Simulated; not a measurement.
**H_O in HfO2 (P2_1/c), charge +2**

How does the lattice of HfO2 (P2_1/c) respond to H_O at charge +2, and which states lie at the filling edge? The model is a cell of 96 host atoms with 1 O taken out and 1 H put in.

Calculated with an electronic-structure code; plane-wave PAW DFT, r2SCAN; relaxation and single points of a defect supercell at fixed charge in a uniform background.

## 1. Set-up

The cell holds 96 atoms: 32 Hf, 63 O and 1 H. Cell: a = 10.229 Å, b = 10.363 Å, c = 10.593 Å, α = 90.0°, β = 99.5°, γ = 90.0°. It derives from HfO2 (space group P2_1/c). Nearest the centre at fractional (0.535, 0.583, 0.422): H84 at 0.00 Å, Hf73 at 2.04 Å, Hf2 at 2.05 Å, Hf88 at 2.14 Å, O91 at 2.53 Å, O22 at 2.57 Å, O93 at 2.79 Å, O81 at 2.79 Å. The cell carries charge +2.

The host's dielectric constants go in as inputs: principal values (4.69, 5.07, 5.10) for the electrons alone, principal values (14.94, 18.84, 20.97) with the ions, from a response run on this crystal (DFPT, PBEsol) at that run's own cell.

The cell's shortest repeat is 10.2 Å.

Spin is on, and the cell's moment is fixed at 1 μB.

## 2. Relaxation, r2SCAN

Each atom starts 0.05 Å or so off its site in a random direction. Forces are taken at one point at (¼, ¼, ¼). The cell holds 2 electrons fewer than the neutral one, with a uniform background that keeps it neutral on the whole. The electron count is odd, so at least one spin is unpaired; this run locks the moment at 1 μB.

Input file qp2_M1.relax/input.yaml:

```yaml
crystal:
  lattice:
    - [5.1147261, 0.0, 0.00439019]
    - [0.0, 5.18131446, 0.0]
    - [-0.87521973, 0.0, 5.22383692]
  atoms:
    - { symbol: Hf, position: [0.27617736, 0.45817268, 0.70826145] }
    - { symbol: Hf, position: [0.72382264, 0.95817268, 0.79173855] }
    - { symbol: Hf, position: [0.72382264, 0.54182732, 0.29173855] }
    - { symbol: Hf, position: [0.27617736, 0.04182732, 0.20826145] }
    - { symbol: O, position: [0.44799702, 0.74237159, 0.97842199] }
    - { symbol: O, position: [0.55200298, 0.24237159, 0.52157801] }
    - { symbol: O, position: [0.55200298, 0.25762841, 0.02157801] }
    - { symbol: O, position: [0.44799702, 0.75762841, 0.47842199] }
    - { symbol: O, position: [0.06994267, 0.3334755, 0.34426316] }
    - { symbol: O, position: [0.93005733, 0.8334755, 0.15573684] }
    - { symbol: O, position: [0.93005733, 0.6665245, 0.65573684] }
    - { symbol: O, position: [0.06994267, 0.1665245, 0.84426316] }
  supercell: [2, 2, 2]
  defects: [{ substitution: { at: 83, symbol: H } }]
total_charge: 2
basis:
  ecutwfc: 500
  xc_grid: 2
hamiltonian:
  xc: r2scan
  pseudopotentials: { kind: paw, paw: { folder: soft_1 } }
kpoints:
  mp_grid: { grid: [1, 1, 1], shift: [0.25, 0.25, 0.25] }
magnetization:
  spin_polarized: true
  initial_magnetization: 1
  spin_locking: { lock_magnetization: hard }
scf:
  occupations: { method: fixed }
  max_iter: 100
output:
  forces: true
  charged_corrections:
    epsilon: [[5.04, 0.0, 0.14], [0.0, 5.07, 0.0], [0.14, 0.0, 4.75]]
    static_epsilon: [[20.65, 0.0, 1.35], [0.0, 18.84, 0.0], [1.35, 0.0, 15.26]]
relax:
  f_tol: 0.02
  max_steps: 80
  random_displacement: { amplitude: 0.05, seed: 2563 }
checkpoint:
  write: "../qp2_M1.relax.run"
  compress: false
  write_wavefunctions: true
  write_every: 100000
```

Started as:

```sh
> dft run input.yaml --threads 5 --pin off --max-ram 37683MiB --backend cuda --events-out ev --progress --plain --runs-dir out
```

Numbers of over 12 decimals in the logs are rounded to 6 here.

Log:

```text
[... repeated set-up lines and file paths are left out, and long positions are rounded to six places ...]
Warning: This run holds its total moment fixed (magnetization.spin_locking.lock_magnetization: hard) and mixes its density by anderson or broyden (scf.mixing.algorithm, typed or taken by auto). [...]
Engine: dft, x86_64-unknown-linux-gnu
Pseudopotentials: kind: paw
Pseudopotential: Hf, paw, valence charge 26, recommended cutoff 500 eV (meta_gga), soft_1/Hf.paw
Pseudopotential: O, paw, valence charge 6, recommended cutoff 500 eV (meta_gga), soft_1/O.paw
Pseudopotential: H, paw, valence charge 1, recommended cutoff 500 eV (meta_gga), soft_1/H.paw
Functional definition: r2SCAN
  parameter k0 = 0.174
  parameter k1 = 0.065
  parameter a1 = 4.9479
  exchange = r2scan_x(k0 = k0, k1 = k1, a1 = a1)
  correlation = r2scan_c
device memory: the entry about to start is reckoned to put 11.5 GiB on a device that reports 17.3 GiB free
GPU FFT provider: cuFFT
GPU libraries: cuBLAS 13.8.2, cuFFT 12.4.0, cuSOLVER 12.3.4
Crystal: 96 atoms, lattice volume = 1107.655 Å³
Basis set: ecut = 500 eV, 28081 PW (Γ), exchange–correlation on 150×160×160 points (8 copies of the dense FFT grid, shifted against one another)
Bands: 726, of which v1, the nominal top of the filled ones, is band 605 counted from 1 (604 counted from 0)
Symmetry: 1 space group operations
k-points: 1
Non-local potential: Hf, projectors of the file, l = 0: 3, l = 1: 2, l = 2: 2, l = 3: 3
Non-local potential: O, projectors of the file, l = 0: 2, l = 1: 2, l = 2: 1
Non-local potential: H, projectors of the file, l = 0: 2, l = 1: 1
PAW form: soft (Blöchl's): semilocal exchange-correlation on the pseudo side does not see the compensation charge
PAW frozen core: Hf, regenerated for the run's functional (the file was generated under x = pbe(κ = 0.804, μ = 0.219515), c = pbe(β = 0.066725))
PAW frozen core: O, regenerated for the run's functional (the file was generated under x = pbe(κ = 0.804, μ = 0.219515), c = pbe(β = 0.066725))
PAW one-centre angular grid: Hf, 974 points (default); XC on 224 Gauss nodes
PAW one-centre angular grid: O, 302 points (default); XC on 160 Gauss nodes
PAW one-centre angular grid: H, 302 points (default); XC on 160 Gauss nodes
Initial density: superposition of atomic densities (chi_scale 0.1, normalization cell, long waves kept (reshape's long-wave potential 0.37 eV rms))
Starting moments: Σ|m| = 1 μB on 96 of 96 sites
Initial wavefunctions: pseudopotential atomic-orbital guess
GPU buffer pool allocated for 480000 grid points (all kernels)
GPU transforms: local potential: pruned to the plane-wave sphere, on 75×75×80; band sums: pruned to the plane-wave sphere, on 75×80×80
Functional: x = r2scan, c = r2scan; τ floored in thin density (d = 2e-4 eV/Å³)
SCF iter   1: F=—  HF=-539557.322004 eV  |F-HF|=—  |Δ(HF+E_count)|=         —  Δρ=4.95e-2 (↑4.78e-2 ↓4.95e-2)  dr2=8.80e1  dr2_τ=1.25e0  dr2_m=1.13e-1  M=1.000 μB ∫|m|=1.105 μB  β_m=1.20  ethr=3.10e-3  ⟨swp⟩=5.0  Hψ=3915  notcnv=0  defer=236
preconditioner: auto → Resta (q_TF=auto, 2.768 Å⁻¹)  ε∞=4.5  [insulator: Δε(μ)=0.269 eV  Ē_g=20.144 eV  n_scr=410 (ndim 8)  ℏωp=37.8 eV  f_vac=0.009  ε∞_Penn≈4.5]
spin=Collinear: Resta preconditioning applied to the charge; magnetization (m = ρ↑ − ρ↓) channel mixes plain (no charge-response kernel on spin).
SCF iter   2: F=—  HF=-539545.203826 eV  |F-HF|=—  |Δ(HF+E_count)|=    1.21e1  Δρ=3.30e-2 (↑3.30e-2 ↓3.29e-2)  dr2=4.12e1  dr2_τ=4.76e-1  dr2_m=1.82e-3  M=1.000 μB ∫|m|=1.248 μB  β_m=1.20  ethr=3.10e-3  ⟨swp⟩=2.0  Hψ=2450  notcnv=0  defer=234  κ⁻¹=1.0e0(r=1)
SCF iter   3: F=—  HF=-539540.204170 eV  |F-HF|=—  |Δ(HF+E_count)|=    5.00e0  Δρ=1.70e-2 (↑1.37e-2 ↓1.70e-2)  dr2=1.05e1  dr2_τ=1.69e-1  dr2_m=2.34e-1  M=1.000 μB ∫|m|=1.444 μB  β_m=1.20  ethr=3.10e-3  ⟨swp⟩=2.0  Hψ=2768  notcnv=0  defer=234  κ⁻¹=1.2e-1(r=2)
SCF iter   4: F=—  HF=-539539.093275 eV  |F-HF|=—  |Δ(HF+E_count)|=    1.11e0  Δρ=1.16e-2 (↑8.25e-3 ↓1.16e-2)  dr2=3.39e0  dr2_τ=7.67e-2  dr2_m=3.42e-1  M=1.000 μB ∫|m|=1.351 μB  β_m=1.20  ethr=8.69e-4  ⟨swp⟩=2.0  Hψ=2092  notcnv=0  defer=239  κ⁻¹=1.1e-1(r=3)
SCF iter   5: F=—  HF=-539539.215370 eV  |F-HF|=—  |Δ(HF+E_count)|=   1.22e-1  Δρ=6.86e-3 (↑4.65e-3 ↓6.86e-3)  dr2=1.30e0  dr2_τ=1.91e-2  dr2_m=5.51e-2  M=1.000 μB ∫|m|=1.330 μB  β_m=1.20  ethr=2.80e-4  ⟨swp⟩=2.5  Hψ=2432  notcnv=0  defer=239  κ⁻¹=1.1e-2(r=4)
SCF iter   6: F=—  HF=-539539.383587 eV  |F-HF|=—  |Δ(HF+E_count)|=   1.68e-1  Δρ=3.85e-3 (↑3.31e-3 ↓3.85e-3)  dr2=4.54e-1  dr2_τ=5.92e-3  dr2_m=1.16e-2  M=1.000 μB ∫|m|=1.293 μB  β_m=1.20  ethr=1.07e-4  ⟨swp⟩=2.0  Hψ=2039  notcnv=0  defer=239  κ⁻¹=3.0e-3(r=5)
SCF iter   7: F=—  HF=-539539.560918 eV  |F-HF|=—  |Δ(HF+E_count)|=   1.77e-1  Δρ=9.24e-3 (↑1.61e-3 ↓9.24e-3)  dr2=1.86e0  dr2_τ=2.29e-2  dr2_m=2.10e-1  M=1.000 μB ∫|m|=1.407 μB  β_m=1.20  ethr=3.76e-5  ⟨swp⟩=2.5  Hψ=2430  notcnv=0  defer=239  κ⁻¹=1.2e-3(r=6)
SCF iter   8: F=—  HF=-539539.512072 eV  |F-HF|=—  |Δ(HF+E_count)|=   4.88e-2  Δρ=2.17e-3 (↑1.04e-3 ↓2.17e-3)  dr2=1.28e-1  dr2_τ=1.83e-3  dr2_m=9.51e-3  M=1.000 μB ∫|m|=1.290 μB  β_m=1.20  ethr=3.76e-5  ⟨swp⟩=2.0  Hψ=2262  notcnv=0  defer=239  κ⁻¹=7.4e-4(r=7)
SCF iter   9: F=—  HF=-539539.497074 eV  |F-HF|=—  |Δ(HF+E_count)|=   1.50e-2  Δρ=1.54e-3 (↑4.23e-4 ↓1.54e-3)  dr2=6.29e-2  dr2_τ=7.77e-4  dr2_m=5.73e-3  M=1.000 μB ∫|m|=1.286 μB  β_m=1.20  ethr=1.06e-5  ⟨swp⟩=2.0  Hψ=1221  notcnv=0  defer=239  κ⁻¹=1.4e-4(r=8)
SCF iter  10: F=—  HF=-539539.510208 eV  |F-HF|=—  |Δ(HF+E_count)|=   1.31e-2  Δρ=8.04e-4 (↑3.35e-4 ↓8.04e-4)  dr2=1.69e-2  dr2_τ=2.40e-4  dr2_m=1.41e-3  M=1.000 μB ∫|m|=1.282 μB  β_m=1.20  ethr=5.21e-6  ⟨swp⟩=2.0  Hψ=1221  notcnv=0  defer=239  κ⁻¹=4.4e-5(r=8)
SCF iter  11: F=—  HF=-539539.506606 eV  |F-HF|=—  |Δ(HF+E_count)|=   3.60e-3  Δρ=4.21e-4 (↑2.40e-4 ↓4.21e-4)  dr2=3.92e-3  dr2_τ=7.42e-5  dr2_m=3.68e-4  M=1.000 μB ∫|m|=1.284 μB  β_m=1.20  ethr=1.39e-6  ⟨swp⟩=2.0  Hψ=1849  notcnv=0  defer=237  κ⁻¹=3.7e-5(r=8)
SCF iter  12: F=—  HF=-539539.505513 eV  |F-HF|=—  |Δ(HF+E_count)|=   1.09e-3  Δρ=3.11e-4 (↑1.68e-4 ↓3.11e-4)  dr2=2.25e-3  dr2_τ=3.16e-5  dr2_m=1.72e-4  M=1.000 μB ∫|m|=1.284 μB  β_m=1.20  ethr=3.24e-7  ⟨swp⟩=2.0  Hψ=1759  notcnv=0  defer=236  κ⁻¹=2.6e-5(r=8)
SCF iter  13: F=—  HF=-539539.506037 eV  |F-HF|=—  |Δ(HF+E_count)|=   5.24e-4  Δρ=1.60e-4 (↑8.41e-5 ↓1.60e-4)  dr2=5.91e-4  dr2_τ=8.25e-6  dr2_m=4.99e-5  M=1.000 μB ∫|m|=1.283 μB  β_m=1.20  ethr=1.86e-7  ⟨swp⟩=2.0  Hψ=2426  notcnv=0  defer=237  κ⁻¹=6.1e-6(r=8)
[...]
SCF iter   5: F=—  HF=-539542.237898 eV  |F-HF|=—  |Δ(HF+E_count)|=   6.70e-3  Δρ=1.97e-5 (↑1.87e-5 ↓1.97e-5)  dr2=1.34e-5  dr2_τ=1.16e-7  dr2_m=6.06e-8  M=1.000 μB ∫|m|=1.294 μB  β_m=1.20  ethr=3.82e-9  ⟨swp⟩=2.0  Hψ=1595  notcnv=0  defer=234  κ⁻¹=8.1e-4(r=4)
SCF iter   6: F=—  HF=-539542.237897 eV  |F-HF|=—  |Δ(HF+E_count)|=   4.13e-7  Δρ=1.02e-5 (↑7.80e-6 ↓1.02e-5)  dr2=2.64e-6  dr2_τ=5.38e-8  dr2_m=1.75e-7  M=1.000 μB ∫|m|=1.294 μB  β_m=1.20  ethr=1.11e-9  ⟨swp⟩=2.0  Hψ=2363  notcnv=0  defer=234  κ⁻¹=3.6e-4(r=5)
SCF iter   7: F=—  HF=-539542.237898 eV  |F-HF|=—  |Δ(HF+E_count)|=   3.51e-7  Δρ=5.43e-6 (↑5.14e-6 ↓5.43e-6)  dr2=6.73e-7  dr2_τ=1.07e-8  dr2_m=9.72e-9  M=1.000 μB ∫|m|=1.294 μB  β_m=1.20  ethr=2.19e-10  ⟨swp⟩=2.0  Hψ=2421  notcnv=0  defer=234  κ⁻¹=9.9e-5(r=6)
SCF iter   8: F=—  HF=-539542.237898 eV  |F-HF|=—  |Δ(HF+E_count)|=   3.26e-7  Δρ=3.52e-6 (↑3.32e-6 ↓3.52e-6)  dr2=2.58e-7  dr2_τ=3.78e-9  dr2_m=3.90e-9  M=1.000 μB ∫|m|=1.294 μB  β_m=1.20  ethr=5.56e-11  ⟨swp⟩=2.0  Hψ=2062  notcnv=0  defer=234  κ⁻¹=2.8e-5(r=7)
SCF iter   9: F=—  HF=-539542.237898 eV  |F-HF|=—  |Δ(HF+E_count)|=   1.73e-7  Δρ=2.10e-6 (↑2.10e-6 ↓2.09e-6)  dr2=1.09e-7  dr2_τ=1.22e-9  dr2_m=1.28e-10  M=1.000 μB ∫|m|=1.294 μB  β_m=1.20  ethr=8.27e-12  ⟨swp⟩=3.0  Hψ=3878  notcnv=0  κ⁻¹=6.5e-6(r=8)
SCF iter  10: F=-539542.237898 eV  HF=-539542.237898 eV  |F-HF|=4.31e-9  |Δ(HF+E_count)|=   6.69e-8  Δρ=6.96e-7 (↑5.35e-7 ↓6.96e-7)  dr2=1.32e-8  dr2_τ=2.29e-10  dr2_m=6.16e-10  M=1.000 μB ∫|m|=1.294 μB  ethr=8.27e-12  ⟨swp⟩=3.0  Hψ=3878  notcnv=0
SCF 9 converged in 10 iterations: F = -539542.237898 eV  dr2 = 1.32e-8
relax step   9: F+E_penalty+E_count = -539542.23789831 eV  Δ(F+E_penalty+E_count) = -5.942e-4 eV  max|allowed force component| = 1.921e-2 eV/Å  Δτ_max = 0.0190 Å  (10 SCF iters, accepted)
NSCF: frozen V_eff on 1 k-points
the band table was solved once a step of the walk had ended and its energy, with any forces and stress, was formed, with the checks that follow a solve (6093 applications of the Hamiltonian). They found nothing against the state; [...]
iter 1 solved again at ethr=1.10e-12 eV; its pass at ethr=3.10e-3 eV (dr2=1.33e-8 eV) is discarded
SCF iter   1: F=—  HF=-539542.237898 eV  |F-HF|=—  |Δ(HF+E_count)|=         —  Δρ=6.97e-7 (↑5.35e-7 ↓6.97e-7)  dr2=1.32e-8  dr2_τ=2.30e-10  dr2_m=6.14e-10  M=1.000 μB ∫|m|=1.294 μB  β_m=1.20  ethr=1.10e-12  ⟨swp⟩=2.0  Hψ=5237  notcnv=0
SCF iter   2: F=-539542.237898 eV  HF=-539542.237898 eV  |F-HF|=3.84e-9  |Δ(HF+E_count)|=   3.73e-9  Δρ=4.09e-7 (↑4.09e-7 ↓4.05e-7)  dr2=6.84e-9  dr2_τ=6.13e-11  dr2_m=8.88e-12  M=1.000 μB ∫|m|=1.294 μB  ethr=1.09e-12  ⟨swp⟩=2.5  Hψ=2670  notcnv=0
SCF 10 converged in 2 iterations: F = -539542.237898 eV  dr2 = 6.84e-9
NSCF: frozen V_eff on 1 k-points
the band table was solved once a step of the walk had ended and its energy, with any forces and stress, was formed, with the checks that follow a solve (4524 applications of the Hamiltonian). They found nothing against the state; [...]
SCF converged after 2 iterations
Stability not checked: this state was not tested for a lower state beside it, because the mixer in use, unlike msr1, does not test its closes by its own steps (another_mixer; see scf.mixing.algorithm and scf.lower_state_search)
Magnetization: 1.0000 μB (605.0000 up, 604.0000 down)
Absolute magnetization: 1.3003 μB (∫|ρ↑−ρ↓|, with the PAW one-centre terms)
Spin contamination: 0.0032 ħ² per cell (⟨S²⟩ above its minimum at these occupations)
Per-site moments (μB) at R_I (Å): [(-0.00210811, 0.839827), (-5.183346744225884e-5, 0.835190), (-6.74748775443336e-5, 0.839113), [... 93 left out ...]
Free energy (F): -539542.237898 eV
Harris-Foulkes:  -539542.237898 eV  (|F-HF|=3.84e-9)
Internal energy: -539542.237898 eV  (E = F + TS)
E sigma→0 (E₀):  -539542.237898 eV
Fermi energy:    12.378088 (↑ 12.376665, ↓ 12.378088) eV
--- Per-component energies (eV) ---
  E_band       = -2367.753924
  E_kinetic    = 23655.207677
  E_local      = -237189.961248  (includes V_loc(G=0)·N_el)
  E_nonlocal   = 5213.217867
  E_hartree    = 112762.709145
  E_xc         = -12545.119925
  E_vxc        = -15421.810670  (∫ρ·V_xc dr)
  E_paw        = -257526.431576  (= ΣΔE_a)
  E_vpaw       = -5002.507795  (= ΣTr[D̂ρ^β])
  E_aug_tail   = 0.019786  (compensation charges beyond the density's cutoff)
  E_vtau       = 852.664146  (kinetic-family band-sum trace: ∫τ·v_τ [+ j·A + Jᵃ·Aᵃ] dr)
  E_ewald      = -173920.157065
  E_core_change = 8.277441  (= ΣΔE_core)
  E_smearing   = -0.000000  (= −TS)
  E_closure    = 0.000000  (closes the sum)
  E_deformation_potential = 44.256937  (in the stress; not in F)
  Σ components = -539542.237898   (vs F -539542.237898, Δ=0.00e0)
--- Forces (eV/Å), atoms counted from 1 ---
  atom   1  Hf     0.00482050    -0.00425890    -0.00149291
  atom   2  Hf     0.00110147    -0.00496045    -0.00945741
  [... 8 atoms left out ...]
  atom  11  O      0.00020034     0.00434080     0.00490374
  [... 10 atoms left out ...]
  atom  22  O     -0.00369572     0.00178438    -0.00097377
  [... 12 atoms left out ...]
  atom  35  O     -0.00463737     0.00454027    -0.00031161
  [... 37 atoms left out ...]
  atom  73  Hf     0.00277620     0.01289569    -0.01918335
  [... 7 atoms left out ...]
  atom  81  O     -0.00126175    -0.00538301     0.00571552
  [... 2 atoms left out ...]
  atom  84  H     -0.00326507    -0.00465024    -0.00387699
  [... 3 atoms left out ...]
  atom  88  Hf    -0.00113088    -0.00330883     0.00434085
  [... 2 atoms left out ...]
  atom  91  O      0.00607661     0.00241820     0.00141731
  [... 1 atom left out ...]
  atom  93  O      0.00393104    -0.00508019     0.00439732
  [... 3 atoms left out ...]
  max |Σ_I F_I| component: 2.05e-3 eV/Å
--- Charged-cell corrections in eV (Makov–Payne, q = +2.000 e, ε = [[20.650, 0.000, 1.350], [0.000, 18.840, 0.000], [1.350, 0.000, 15.260]]) ---
  F (periodic)     = -539542.237898  (uncorrected; the corrections below are reported, never added to it)
  E_corr1          = +0.434053  (monopole, q²α_M/2ε̄L, of the cell on which ε is isotropic)
  F Makov-Payne    = -539541.803845  (F + E_corr1; no measured alignment; for a localised charge, not one spread in a band: unchecked)
  no potential alignment in this run, which stands beside a crystal: run the host's input off dft write-host-input, and read the two finished runs by dft place-levels (neither reads a slab, a wire or a sheet, whose cell leaves a vacuum)
--- Band table (eV) ---
  k-point 0 ↑: bands = ["-49.6285", "-49.5339", "-49.4895", "-49.4758", [... 718 left out ...] "21.7466", "21.7730", "21.7871", "21.8137"]
  k-point 0 ↓: bands = ["-49.6286", "-49.5340", "-49.4927", "-49.4760", [... 718 left out ...] "21.7531", "21.7798", "21.7914", "21.8197"]
--- Relaxed structure (9 steps of the walk, 7 accepted, 0 SCFs on fresh bases) ---
  F+E_penalty+E_count = -539542.23789831 eV   max|allowed force component| = 1.921e-2 eV/Å
  atoms:
    - { symbol: Hf, position: [0.138488, 0.227521, 0.353151] }
    - { symbol: Hf, position: [0.354749, 0.475509, 0.394331] }
    [... 8 atoms left out ...]
    - { symbol: O, position: [0.467940, 0.340826, 0.325418] }
    [... 10 atoms left out ...]
    - { symbol: O, position: [0.465536, 0.419134, 0.571985] }
    [... 12 atoms left out ...]
    - { symbol: O, position: [0.465323, 0.827631, 0.332770] }
    [... 37 atoms left out ...]
    - { symbol: Hf, position: [0.642147, 0.734995, 0.351763] }
    [... 7 atoms left out ...]
    - { symbol: O, position: [0.533220, 0.659325, 0.180791] }
    [... 2 atoms left out ...]
    - { symbol: H, position: [0.530197, 0.583787, 0.424975] }
    [... 3 atoms left out ...]
    - { symbol: Hf, position: [0.640130, 0.517211, 0.608635] }
    [... 2 atoms left out ...]
    - { symbol: O, position: [0.762891, 0.629060, 0.506949] }
    [... 1 atom left out ...]
    - { symbol: O, position: [0.535643, 0.666244, 0.668043] }
    [... 3 atoms left out ...]
```

Wall time 57 s (1 × NVIDIA H100 80GB HBM3 with 5 threads of AMD EPYC 7R13 (Zen 3), shared host); peak memory 4.2 GiB; 100 s of CPU time.

The steps of the relaxation:

```
step  energy less that of the first step (eV)  largest force component (eV/Å)
   1                                   0.0000                          2.4710
   2                                  -1.7464                          1.3251
   3                                  -2.5205                          0.6415
   4                                  -2.4868                          0.7768
   5                                  -2.7173                          0.1532
   6                                  -2.7235                          0.1643
   7                                  -2.7101                          0.2251
   8                                  -2.7312                          0.0296
   9                                  -2.7318                          0.0192
```

Relaxation steps 4, 7 were tried and not accepted.

The atoms that moved most (Å, from the sites as typed, ahead of the random displacement):

```
atom      dx      dy      dz  length
 O91  -0.129   0.002  -0.039   0.134
 O81  -0.034  -0.077   0.092   0.125
 O11   0.033   0.078  -0.024   0.088
 Hf2  -0.072  -0.037  -0.015   0.082
 O35  -0.007  -0.059   0.053   0.079
Hf73   0.044   0.061  -0.023   0.079
 O22   0.014   0.025  -0.060   0.066
 H84  -0.055   0.005   0.031   0.064
```

The largest force component ends at 0.0192 eV/Å, within the tolerance of 0.02 eV/Å. The energy fell by 2.73 eV, counted from the randomly displaced start.

Neighbours of H84 at the end:

```
atom  distance (Å)
 Hf2         2.096
Hf73         2.159
Hf88         2.192
 O91         2.441
 O22         2.472
 O93         2.705
 O81         2.708
 O35         2.751
 O11         2.763
```

(Continued in part 2 of 2.)

[Logs are printed without paths, hosts, clocks, repeated set-up lines and the standing remarks that a program may print on its own settings, such as how far it seeks lower states.]

[Hosts, paths, dates, database ids (printed as entryN), source tags and the programs' standing remarks are cut or masked in the printed files.]

[A defect's name tells the site on which it was built; relaxed atoms can leave that site.]

[For some hosts the program warned that the k-mesh of the response run may be too coarse for force constants and the static dielectric constant; such warnings are not shown here.]
